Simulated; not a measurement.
# How well the gap of SnS2 (I-42d) can be computed

The study climbs from cheap functionals to G0W0 on SnS2 (I-42d) and then asks what each convergence step is worth.

Calculated with an electronic-structure code; density functionals, hybrids, G0W0, plane waves, PAW.

## Step 1: Starting point

The structure is tetragonal, space group I-42d (No. 122). The conventional cell has a = 5.926 Å, b = 5.926 Å, c = 9.822 Å, α = 90.00°, β = 90.00°, γ = 90.00°. Nearest to Sn lie 4 S at 2.41 Å. Nearest to S lie 2 Sn at 2.41 Å. Farther neighbours and most contacts between anions are not listed.

The cell and positions are those that the Materials Project relaxed with its own functionals (PBE, PBE+U or r2SCAN), kept fixed. This is not the form that SnS2 usually takes at ambient conditions.

## Step 2: LDA bands

The cheap functional maps the bands first; the places of the edges decide which points the dearer methods must see.

This step: DFT, LDA, plane waves, PAW; PAW set soft_1.

input.yaml

```yaml
crystal:
  lattice:
    - [-2.9632485248, 2.9632485248, 4.9111193577]
    - [2.9632485248, -2.9632485248, 4.9111193577]
    - [2.9632485248, 2.9632485248, -4.9111193577]
  atoms:
    - { symbol: Sn, position: [0.75, 0.25, 0.5] }
    - { symbol: Sn, position: [0.0, 0.0, 0.0] }
    - { symbol: S, position: [0.875, 0.880262, 0.505262] }
    - { symbol: S, position: [0.119738, 0.625, 0.994738] }
    - { symbol: S, position: [0.375, 0.369738, 0.494738] }
    - { symbol: S, position: [0.630262, 0.125, 0.005262] }
kpoints:
  mp_grid: { grid: [6, 6, 6] }
  band_path:
    path:
      - [[0.0, 0.0, 0.0], [0.0, 0.0, 0.5], [0.25, 0.25, 0.25], [0.0, 0.5, 0.0], [0.0, 0.0, 0.0], [0.5, 0.5, -0.5], [0.34101546, 0.65898454, -0.34101546]]
      - [[-0.34101546, 0.34101546, 0.34101546], [0.0, 0.0, 0.0]]
      - [[0.0, 0.0, 0.5], [-0.18203093, 0.18203093, 0.5]]
      - [[0.5, 0.5, -0.18203093], [0.5, 0.5, -0.5]]
    npoints: 10
hamiltonian:
  xc: lda
  pseudopotentials: { kind: paw, paw: { folder: soft_1 }, xc_functional: pbe }
scf:
  occupations: { method: fermi_dirac, width: 0.02 }
  n_extra_bands: 6
output:
  eigenvalues: true
  write_density: true
  write_potential: true
  elf: true
  volumetric_format: npy
```

Launch:

```bash
> dft run input.yaml --threads 2 --pin off --max-ram 73728MiB --backend cuda --events-out ev --progress --plain --runs-dir out --devices 1 --max-vram 13GiB
```

Numbers of over 12 decimals in the logs are rounded to 6 here.

Output:

```text
scf.n_extra_bands = 6 over 26 filled bands (N_el = 52.0): the run solves 32 bands
GPUs: using 1 of 1 available (devices: 1).
Engine: dft, x86_64-unknown-linux-gnu
Pseudopotentials: kind: paw
Pseudopotential: Sn, paw, valence charge 14, recommended cutoff 420 eV (normal), soft_1/Sn.paw
Pseudopotential: S, paw, valence charge 6, recommended cutoff 420 eV (normal), soft_1/S.paw
Functional definition: SPW92
  exchange = slater_x
  correlation = pw_c
device memory: the entry about to start is reckoned to put 2.5 GiB on a device that reports 43.2 GiB free (of which the cap on the GPU budget leaves the run 13.0 GiB)
GPU FFT provider: cuFFT
GPU libraries: cuBLAS 13.8.2, cuFFT 12.4.0, cuSOLVER 12.3.4
Crystal: 6 atoms, lattice volume = 172.495 Å³
Basis set: ecut = 420 eV, 3365 PW (Γ)
Bands: 32, of which v1, the nominal top of the filled ones, is band 26 counted from 1 (25 counted from 0)
Symmetry: 8 space group operations
Space group: I-42d (ITA 122), of the structure as read, at distance tolerance 5.6e-5 Å
k-points: 30 of 216 (time reversal used)
Non-local potential: Sn, projectors of the file, l = 0: 2, l = 1: 2, l = 2: 2, l = 3: 1
Non-local potential: S, projectors of the file, l = 0: 2, l = 1: 2, l = 2: 1
PAW form: soft (Blöchl's): semilocal exchange-correlation on the pseudo side does not see the compensation charge
PAW frozen core: Sn, regenerated for the run's functional, and the local potential with it (the file was generated under x = pbe(κ = 0.804, μ = 0.219515), c = pbe(β = 0.066725))
PAW frozen core: S, regenerated for the run's functional, and the local potential with it (the file was generated under x = pbe(κ = 0.804, μ = 0.219515), c = pbe(β = 0.066725))
PAW one-centre angular grid: Sn, 590 points (default); XC on 64 Gauss nodes
PAW one-centre angular grid: S, 110 points (default); XC on 64 Gauss nodes
Initial density: superposition of atomic densities (chi_scale 0.1, normalization cell, long waves kept (reshape's long-wave potential 0.02 eV rms))
Initial wavefunctions: pseudopotential atomic-orbital guess
GPU buffer pool allocated for 91125 grid points (all kernels)
GPU transforms: local potential and band sums: pruned to the plane-wave sphere, on 45×45×45
Functional: x = slater, c = lda
SCF iter   1: F=—  HF=-15239.301689 eV  |F-HF|=—  |Δ(HF+E_count)|=         —  Δρ=2.85e-2  dr2=1.44e0  ethr=3.10e-3  ⟨swp⟩=9.8  Hψ=5290  notcnv=0
preconditioner: auto → Resta (q_TF=auto, 2.234 Å⁻¹)  ε∞=4.2  [insulator: Δε(μ)=1.842 eV  Ē_g=8.949 eV  σ=0.020 eV  W_gap=1.00  n_scr=34 (ndim 8)  ℏωp=16.0 eV  f_vac=0.012  D(μ)=0.00/eV (n_scr^D=0)  ε∞_Penn≈4.2]
SCF iter   2: F=—  HF=-15238.913429 eV  |F-HF|=—  |Δ(HF+E_count)|=   3.88e-1  Δρ=1.51e-2  dr2=3.84e-1  ethr=2.78e-3  ⟨swp⟩=2.0  Hψ=1249  notcnv=0  defer=16
SCF iter   3: F=—  HF=-15238.807024 eV  |F-HF|=—  |Δ(HF+E_count)|=   1.06e-1  Δρ=2.33e-3  dr2=1.25e-2  ethr=7.39e-4  ⟨swp⟩=2.6  Hψ=1380  notcnv=0  defer=60
SCF iter   4: F=—  HF=-15238.806546 eV  |F-HF|=—  |Δ(HF+E_count)|=   4.78e-4  Δρ=7.33e-4  dr2=1.11e-3  ethr=2.41e-5  ⟨swp⟩=2.3  Hψ=1501  notcnv=0  defer=60
SCF iter   5: F=—  HF=-15238.806913 eV  |F-HF|=—  |Δ(HF+E_count)|=   3.67e-4  Δρ=2.55e-4  dr2=1.04e-4  ethr=2.13e-6  ⟨swp⟩=2.4  Hψ=1586  notcnv=0  defer=60
SCF iter   6: F=—  HF=-15238.806944 eV  |F-HF|=—  |Δ(HF+E_count)|=   3.06e-5  Δρ=7.33e-5  dr2=1.25e-5  ethr=2.00e-7  ⟨swp⟩=2.0  Hψ=1607  notcnv=0  defer=60
SCF iter   7: F=—  HF=-15238.806997 eV  |F-HF|=—  |Δ(HF+E_count)|=   5.35e-5  Δρ=1.70e-5  dr2=6.74e-7  ethr=2.41e-8  ⟨swp⟩=2.0  Hψ=1702  notcnv=0  defer=60
SCF iter   8: F=-15238.806998 eV  HF=-15238.806998 eV  |F-HF|=8.11e-9  |Δ(HF+E_count)|=   2.38e-7  Δρ=4.10e-6  dr2=3.22e-8  ethr=1.92e-10  ⟨swp⟩=11.4  Hψ=4010  notcnv=0
SCF 1 converged in 8 iterations: F = -15238.806998 eV  dr2 = 3.22e-8
[...]
device memory: the entry about to start is reckoned to put 1.9 GiB on a device that reports 40.9 GiB free (of which the cap on the GPU budget leaves the run 13.0 GiB)
NSCF: frozen V_eff on 94 k-points
SCF converged after 8 iterations
Free energy (F): -15238.806998 eV
Harris-Foulkes:  -15238.806998 eV  (|F-HF|=8.11e-9)
Internal energy: -15238.806998 eV  (E = F + TS)
E sigma→0 (E₀):  -15238.806998 eV
Fermi energy:    4.407809 eV
--- Per-component energies (eV) ---
  E_band       = -387.632148
  E_kinetic    = 756.807269
  E_local      = -3917.704544  (includes V_loc(G=0)·N_el)
  E_nonlocal   = 442.927805
  E_hartree    = 1757.694659
  E_xc         = -597.799642
  E_vxc        = -487.825831  (∫ρ·V_xc dr)
  E_paw        = -10761.955119  (= ΣΔE_a)
  E_vpaw       = -697.229287  (= ΣTr[D̂ρ^β])
  E_aug_tail   = 0.000562  (compensation charges beyond the density's cutoff)
  E_ewald      = -2920.240559
  E_core_change = 1.462573  (= ΣΔE_core)
  E_smearing   = -0.000000  (= −TS)
  E_closure    = -0.000000  (closes the sum)
  Σ components = -15238.806998   (vs F -15238.806998, Δ=0.00e0)
--- Band table (eV; the first three rows and the last of 30) ---
  k-point 0: bands = [... 22 lower, 2.1498, 3.2845, 3.2845, 3.5498, 5.2631, 6.4727, 6.7025, 8.6521, ... 2 higher]
  k-point 1: bands = [... 22 lower, 2.3395, 2.8861, 3.2471, 3.3331, 5.7540, 6.5156, 7.1337, 8.3873, ... 2 higher]
  k-point 2: bands = [... 22 lower, 2.7066, 2.9044, 3.1253, 3.2751, 6.0385, 6.3088, 7.5892, 8.1974, ... 2 higher]
  k-point 29: bands = [... 22 lower, 2.0805, 2.0805, 3.1744, 3.1744, 6.0710, 6.0710, 6.8145, 6.8145, ... 2 higher]
```

Run time: 12 s. Hardware: 1 × NVIDIA H100 80GB HBM3 (shared by 6 runs) with 2 threads of AMD EPYC 7R13 (Zen 3), shared host; peak memory 0.94 GiB; 13 s of CPU time.

This step gave:

```
filled bands         : 26
gap                  : 1.713 eV
valence top at       : Γ
conduction bottom at : Γ
least direct gap     : 1.713 eV
```

The gap is direct, at Γ.

The electronic bands at the labelled points (eV, zero at the top of the highest nominally filled band):

```tsv
point	band 23	band 24	band 25	band 26	band 27	band 28	band 29	band 30
Γ	-1.40	-0.27	-0.27	0.00	1.71	2.92	3.15	5.10
halfway	-1.03	-0.64	-0.43	-0.31	2.44	2.92	3.89	4.68
X	-0.64	-0.64	-0.18	-0.18	2.37	2.37	4.40	4.40
halfway	-0.60	-0.60	-0.27	-0.27	2.41	2.41	4.40	4.40
P	-0.50	-0.50	-0.41	-0.41	2.46	2.46	4.37	4.37
halfway	-0.75	-0.60	-0.42	-0.24	2.46	2.72	4.33	4.61
N	-0.87	-0.74	-0.47	-0.22	2.69	2.93	4.32	4.50
halfway	-1.20	-0.77	-0.37	-0.14	2.33	2.99	3.74	4.62
Γ	-1.40	-0.27	-0.27	0.00	1.71	2.92	3.15	5.10
halfway	-1.45	-0.77	-0.40	-0.40	2.36	2.79	3.79	4.08
M	-1.47	-1.47	-0.38	-0.38	2.52	2.52	3.26	3.26
halfway	-1.40	-1.06	-0.45	-0.29	2.52	2.65	3.31	3.56
S	-1.20	-0.63	-0.61	-0.13	2.57	2.86	3.47	4.16
jump to S0	-1.20	-0.63	-0.61	-0.13	2.57	2.86	3.47	4.16
halfway	-1.05	-0.67	-0.52	-0.19	2.47	3.08	3.88	4.51
Γ	-1.40	-0.27	-0.27	0.00	1.71	2.92	3.15	5.10
jump to X	-0.64	-0.64	-0.18	-0.18	2.37	2.37	4.40	4.40
halfway	-0.67	-0.67	-0.21	-0.21	2.43	2.43	4.48	4.48
R	-0.75	-0.75	-0.28	-0.28	2.55	2.55	4.33	4.33
jump to G	-0.75	-0.75	-0.28	-0.28	2.55	2.55	4.33	4.33
halfway	-1.07	-1.07	-0.36	-0.36	2.61	2.61	3.59	3.59
M	-1.47	-1.47	-0.38	-0.38	2.52	2.52	3.26	3.26
```

Electrostatic potential energy in the ac plane of the conventional cell at fractional y = 0.245, with atoms of S within 0.2 Å of it. With pseudopotentials it is smooth inside the atoms' cores, unlike the true potential.

Ten even steps from '0' (-37 eV) to '9' (10 eV), each cell a mean:
```
8999999999876788
9999999998510378
9999999997201058
9999999997200069
9999999988633589
9999999888888999
9987778889999999
9851027899999999
9820104899999999
9830005899999999
9974358899999999
9998889999999999
9999999998877899
9999999998510379
9999999997201059
9999999998300068
9999999999743588
9999999999988888
9887789999999999
9841037999999999
9710106999999999
9720016999999999
8863368999999999
8888899999999998
```
Columns run along a (5.9 Å; values clipped at the 3rd and 97th percentile), rows up along c (9.8 Å), edges of the conventional cell, whose origin can differ from the input's. Atoms in or near the plane, at fractional coordinates: S at (0.26, 0.62), S at (0.75, 0.88), S at (0.24, 0.13), S at (0.75, 0.38).

ELF in the ac plane of the conventional cell at fractional y = 0.245, with atoms of S within 0.2 Å of it. It is the smooth field of the valence electrons, not physical close to the nuclei.

Ten even steps from '_' (0.01) to '@' (0.90), each cell a mean:
```
..::--====--..__::##@@@@@@##++::
::........____..++@@@@%%**####++
--____________..**%%%%--__++%%##
--____________..==##%%----##@@##
..____..::::....::++%%%%@@@@@@**
__..==****++==::::--++##%%@@##--
..++%%@@@@%%**==::..::==++++::__
==%%@@%%**%%%%**--..____..______
**@@@@--__==##**--..__________..
**@@@@++::++##**--..____________
--%%@@@@%%%%##++::......::::____
__--##%%%%##++--..::--++####==..
____::==++==::..::==**%%@@@@%%==
::______........--**%%####@@@@##
--____________..++%%%%::..**@@##
::____________..**@@@@++::**%%**
......::::..____==%%@@@@%%%%##==
::--++**##**::__..++%%@@%%**==::
--++%%@@@@@@##--__..==++==--....
==##%%####@@@@##..____....____::
++##**....##@@%%--____________::
++####----%%@@%%::____________::
==##%%%%%%@@@@++..__..::::....::
::==##%%%%%%++..__--**##**==::..
```
Columns run along a (5.9 Å), rows up along c (9.8 Å), edges of the conventional cell, whose origin can differ from the input's. Atoms in or near the plane, at fractional coordinates: S at (0.26, 0.62), S at (0.75, 0.88), S at (0.24, 0.13), S at (0.75, 0.38).

## Step 3: LDA+SOC

The many-body steps leave out spin-orbit coupling, so its effect is taken from a two-component run, with twice the bands.

This step: DFT, LDA with spin-orbit coupling, plane waves, PAW; PAW set soft_1.

input.yaml

```yaml
crystal:
  lattice:
    - [-2.9632485248, 2.9632485248, 4.9111193577]
    - [2.9632485248, -2.9632485248, 4.9111193577]
    - [2.9632485248, 2.9632485248, -4.9111193577]
  atoms:
    - { symbol: Sn, position: [0.75, 0.25, 0.5] }
    - { symbol: Sn, position: [0.0, 0.0, 0.0] }
    - { symbol: S, position: [0.875, 0.880262, 0.505262] }
    - { symbol: S, position: [0.119738, 0.625, 0.994738] }
    - { symbol: S, position: [0.375, 0.369738, 0.494738] }
    - { symbol: S, position: [0.630262, 0.125, 0.005262] }
kpoints:
  mp_grid: { grid: [6, 6, 6] }
  band_path:
    path:
      - [0.0, 0.0, 0.0]
      - [0.0, 0.0, 0.5]
      - [0.25, 0.25, 0.25]
      - [0.0, 0.5, 0.0]
      - [0.5, 0.5, -0.5]
      - [0.34101546, 0.65898454, -0.34101546]
      - [-0.34101546, 0.34101546, 0.34101546]
      - [-0.18203093, 0.18203093, 0.5]
    npoints: 1
hamiltonian:
  xc: lda
  pseudopotentials: { kind: paw_fr, paw: { folder: soft_1 }, xc_functional: pbe }
scf:
  occupations: { method: fixed }
  n_extra_bands: 12
magnetization:
  noncollinear: true
  spin_orbit: true
output:
  eigenvalues: true
```

Output:

```text
[...]
GPUs: using 1 of 1 available (devices: 1).
[...]
non-collinear run that drives no moment, with spin-orbit: no starting moment large enough to seed its density (crystal.atoms[].spin), no starting occupations that ask for one, no magnetisation constraint and no magnetic field, so the semilocal B_xc is pinned to zero
[...]
GPU FFT provider: cuFFT
[...]
k-point 0: bands = [... 48 lower, 3.3064, 3.3064, 3.5518, 3.5518, 5.2638, 5.2638, 6.4745, 6.4745, ... 8 higher]
  k-point 1: bands = [... 48 lower, 3.2380, 3.2452, 3.3246, 3.3469, 5.7533, 5.7555, 6.5073, 6.5243, ... 8 higher]
  k-point 2: bands = [... 48 lower, 3.1201, 3.1258, 3.2718, 3.2755, 6.0257, 6.0523, 6.2986, 6.3192, ... 8 higher]
  k-point 29: bands = [... 48 lower, 3.1722, 3.1722, 3.1722, 3.1722, 6.0739, 6.0739, 6.0739, 6.0739, ... 8 higher]
[key lines of the parts left out:]
SCF converged after 8 iterations
Magnetization: |M| = 0.0000 μB,  M = (+0.0000, +0.0000, +0.0000) μB
Free energy (F): -15242.931062 eV
Fermi energy:    3.551801 eV
```

Run time: 8 s. Hardware: 1 × NVIDIA H100 80GB HBM3 (shared by 6 runs) with 2 threads; peak memory 0.94 GiB.

This step gave:

| Quantity | Value |
| --- | --- |
| gap | 1.712 eV |
| valence top at | Γ |
| conduction bottom at | Γ |
| least direct gap | 1.712 eV |

The gap is that of LDA.

## Step 4: HSE06

HSE06 mixes in a quarter of exact exchange at short range. Exchange couples all pairs of k points, which makes a full band path dear, so levels are read on the mesh and at chosen points.

This step: DFT, HSE06, plane waves, PAW; PAW set soft_1.

Edit input.yaml of step 3 so:

```diff
@@ -13,3 +13,3 @@
 kpoints:
-  mp_grid: { grid: [6, 6, 6] }
+  mp_grid: { grid: [4, 4, 4] }
   band_path:
@@ -26,10 +26,7 @@
 hamiltonian:
-  xc: lda
-  pseudopotentials: { kind: paw_fr, paw: { folder: soft_1 }, xc_functional: pbe }
+  xc: hse06
+  pseudopotentials: { kind: paw, paw: { folder: soft_1 } }
 scf:
   occupations: { method: fixed }
-  n_extra_bands: 12
-magnetization:
-  noncollinear: true
-  spin_orbit: true
+  n_extra_bands: 6
 output:
```

Output:

```text
[...]
GPUs: using 1 of 1 available (devices: 1).
[...]
davidson cushion auto → on  (no smearing: the cushion is to keep the highest requested band from converging to the state above it; pin scf.eigensolver.cushion to override)
[...]
GPU FFT provider: cuFFT
GPU libraries: cuBLAS 13.8.2, cuFFT 12.4.0, cuSOLVER 12.3.4
Crystal: 6 atoms, lattice volume = 172.495 Å³
Basis set: ecut = 420 eV, 3365 PW (Γ)
[...]
E sigma→0 (E₀):  -15669.185433 eV
Fermi energy:    3.079484 eV
[...]
--- Band table (eV; the first three rows and the last of 13) ---
  k-point 0: bands = [... 22 lower, 1.6010, 2.8334, 2.8334, 3.0795, 6.0464, 7.2929, 7.4191, 9.5012, ... 2 higher]
  k-point 1: bands = [... 22 lower, 1.9544, 2.4049, 2.6266, 2.7436, 6.7656, 7.2751, 8.2121, 9.0437, ... 2 higher]
  k-point 2: bands = [... 22 lower, 2.4043, 2.4043, 2.8465, 2.8465, 6.7044, 6.7044, 8.7697, 8.7697, ... 2 higher]
  k-point 12: bands = [... 22 lower, 1.5365, 1.5365, 2.6269, 2.6269, 6.8775, 6.8775, 7.5416, 7.5416, ... 2 higher]
[key lines of the parts left out:]
Free energy (F): -15669.185433 eV
```

Run time: 41 s. Hardware: 1 × NVIDIA H100 80GB HBM3 (shared by 6 runs) with 2 threads; peak memory 1.3 GiB; 48 s of CPU time.

Numbers from this step:

- gap: 2.967 eV
- valence top at: Γ
- conduction bottom at: Γ
- least direct gap: 2.967 eV

The gap stands +1.25 eV against LDA.

## Step 5: PBE0

PBE0 keeps its quarter of exact exchange at all distances, which suits crystals with ε∞ near 4 best.

This step: DFT, PBE0, plane waves, PAW; PAW set soft_1.

Edit input.yaml of step 4 so:

```diff
@@ -26,3 +26,3 @@
 hamiltonian:
-  xc: hse06
+  xc: pbe0
   pseudopotentials: { kind: paw, paw: { folder: soft_1 } }
```

Output:

```text
[...]
GPUs: using 1 of 1 available (devices: 1).
[...]
GPU FFT provider: cuFFT
GPU libraries: cuBLAS 13.8.2, cuFFT 12.4.0, cuSOLVER 12.3.4
Crystal: 6 atoms, lattice volume = 172.495 Å³
Basis set: ecut = 420 eV, 3365 PW (Γ)
Bands: 32, of which v1, the nominal top of the filled ones, is band 26 counted from 1 (25 counted from 0)
Symmetry: 8 space group operations
[...]
k-points: 13 of 64 (time reversal used)
[...]
E sigma→0 (E₀):  -15668.473076 eV
Fermi energy:    2.710336 eV
[...]
--- Band table (eV; the first three rows and the last of 13) ---
  k-point 0: bands = [... 22 lower, 1.2045, 2.4599, 2.4599, 2.7103, 6.3610, 7.6530, 7.7567, 9.8675, ... 2 higher]
  k-point 1: bands = [... 22 lower, 1.5556, 2.0102, 2.2404, 2.3597, 7.1097, 7.6320, 8.5644, 9.3980, ... 2 higher]
  k-point 2: bands = [... 22 lower, 2.0143, 2.0143, 2.4617, 2.4617, 7.0485, 7.0485, 9.1223, 9.1223, ... 2 higher]
  k-point 12: bands = [... 22 lower, 1.1213, 1.1213, 2.2351, 2.2351, 7.2283, 7.2283, 7.8787, 7.8787, ... 2 higher]
[key lines of the parts left out:]
Free energy (F): -15668.473076 eV
```

Run time: 23 s. Hardware: 1 × NVIDIA H100 80GB HBM3 (shared by 6 runs) with 2 threads; peak memory 1.3 GiB; 34 s of CPU time.

This step gave:

```yaml
gap: 3.651 eV
valence_top_at: Γ
conduction_bottom_at: Γ
least_direct_gap: 3.651 eV
```

The gap stands +1.94 eV against LDA.

(Part 1 of 3 ends here.)

[Paths, hosts, dates, memory and timing lines, banners, echoed tables and standing remarks are left out of the program output.]

[Logs are printed without paths, hosts, clocks, repeated set-up lines and the standing remarks that a program may print on its own settings, such as how far it seeks lower states.]

[Runs of the session that timed out or met a known fault of the program may be left out.]

[Cells called generated may have been cut or substituted from an entry of the Crystallography Open Database or the Materials Project.]

[Hosts, paths, dates, database ids (printed as entryN), source tags and the programs' standing remarks are cut or masked in the printed files.]
